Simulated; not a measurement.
# GaSb (F-43m): energy less the reference against volume, fitted and tested on a withheld row

The database entry behind the starting cell differs from later determinations by our own check (about 0.4 % long), so it need not match the best structure at ambient conditions.

System: GaSb (F-43m), 1 Ga and 1 Sb in the cell. From the study “GaSb (F-43m): zone-centre modes under pressure”.

Method: DFT PBEsol, scalar-relativistic, plane waves, PAW; PAW set soft_1. Settings shared by all rows: cutoff 420 eV, 12×12×12 k-mesh, Gaussian occupations. Spin-orbit coupling is left out, which can matter for the heavy elements here. The PAW files were made for PBE; the program adapts parts of them to the functional of the run, but their partial waves stay those of PBE, an approximation that was not tested in this session. Only the zone centre was solved, so an instability at another wavevector cannot show here. The k mesh is shifted off Γ, so the gap on the mesh misses a band edge that lies there. The shift also lowers the symmetry that the program can use, which splits degenerate modes slightly; labels are left out.

Each row is one cell with its response, relaxed at fixed volume as far as symmetry leaves anything free; energies are extrapolated to zero smearing, and E0 is that at rest; shape and atoms are relaxed in each cell where symmetry leaves them free; all runs use 12×12×12 k points and Gaussian smearing of 0.015 eV.

The table, with one value held back:

| volume (Å³/atom) | energy less the reference (meV/atom) |
| --- | --- |
| 25.681 | 56.33 |
| 26.252 | 34.57 |
| 26.822 | 18.66 |
| 27.393 | 7.97 |
| 27.964 | 1.91 |
| 28.249 | 0.47 |
| 28.535 | 0.00 |
| 29.105 | 1.77 |
| 29.676 | ? |
| 30.247 | 14.80 |

What energy less the reference should the row at volume = 29.676 Å³/atom hold? Fit a suitable law to the other rows.

**Law.** Energy against volume follows the Birch–Murnaghan form, which is a polynomial in the Eulerian strain: third order, a cubic in t = (V/28.249)^(−2/3) − 1. In symbols, E = c0 + c1 t + c2 t² + c3 t³, with energy less the reference in meV/atom.

**Fit.** Least squares on 9 rows gives c0 = 0.47049, c1 = 140.988, c2 = 10569.3 and c3 = 4012.

| volume (Å³/atom) | t | computed | fit | computed − fit |
| --- | --- | --- | --- | --- |
| 25.681 | 0.0656 | 56.33 | 56.335 | -0.005 |
| 26.252 | 0.050091 | 34.57 | 34.557 | 0.013 |
| 26.822 | 0.035161 | 18.66 | 18.669 | -0.009 |
| 27.393 | 0.020726 | 7.97 | 7.968 | 0.002 |
| 27.964 | 0.006783 | 1.91 | 1.914 | -0.004 |
| 28.249 | 0 | 0.47 | 0.470 | 0.000 |
| 28.535 | -0.0066931 | 0.00 | -0.001 | 0.001 |
| 29.105 | -0.019705 | 1.77 | 1.765 | 0.005 |
| 30.247 | -0.044537 | 14.80 | 14.802 | -0.002 |

The slope vanishes at t = -0.006695, so the minimum lies at V = 28.249 × (1 + t)^(−3/2) = 28.54 Å³/atom. There B = V d²E/dV² = (4/9)(1 + t)² (d²E/dt²) / V = 51.6 GPa.

**Prediction.** At volume = 29.676 Å³/atom, t = -0.03232, so the law predicts 6.819 meV/atom. The computed value is 6.83 meV/atom, 0.011 above the prediction. The row lies between fitted rows, so this is an interpolation. The miss is 1.9 times the rms residual of the fit, 0.006.

Measured cost of this study's runs, whether or not they are used above (PBEsol, GaSb, 2 atoms, k-mesh 12×12×12, cutoff 420 eV), all on 4 threads of Intel Xeon at 2.60GHz (Ice Lake), shared host:

| run | runs | wall time |
| --- | --- | --- |
| cell relaxation | 11 | 6.7 to 13 s each |
| DFPT phonons | 10 | 26 to 30 s each |

[Hosts, paths, dates, database ids (printed as entryN), source tags and the programs' standing remarks are cut or masked in the printed files.]
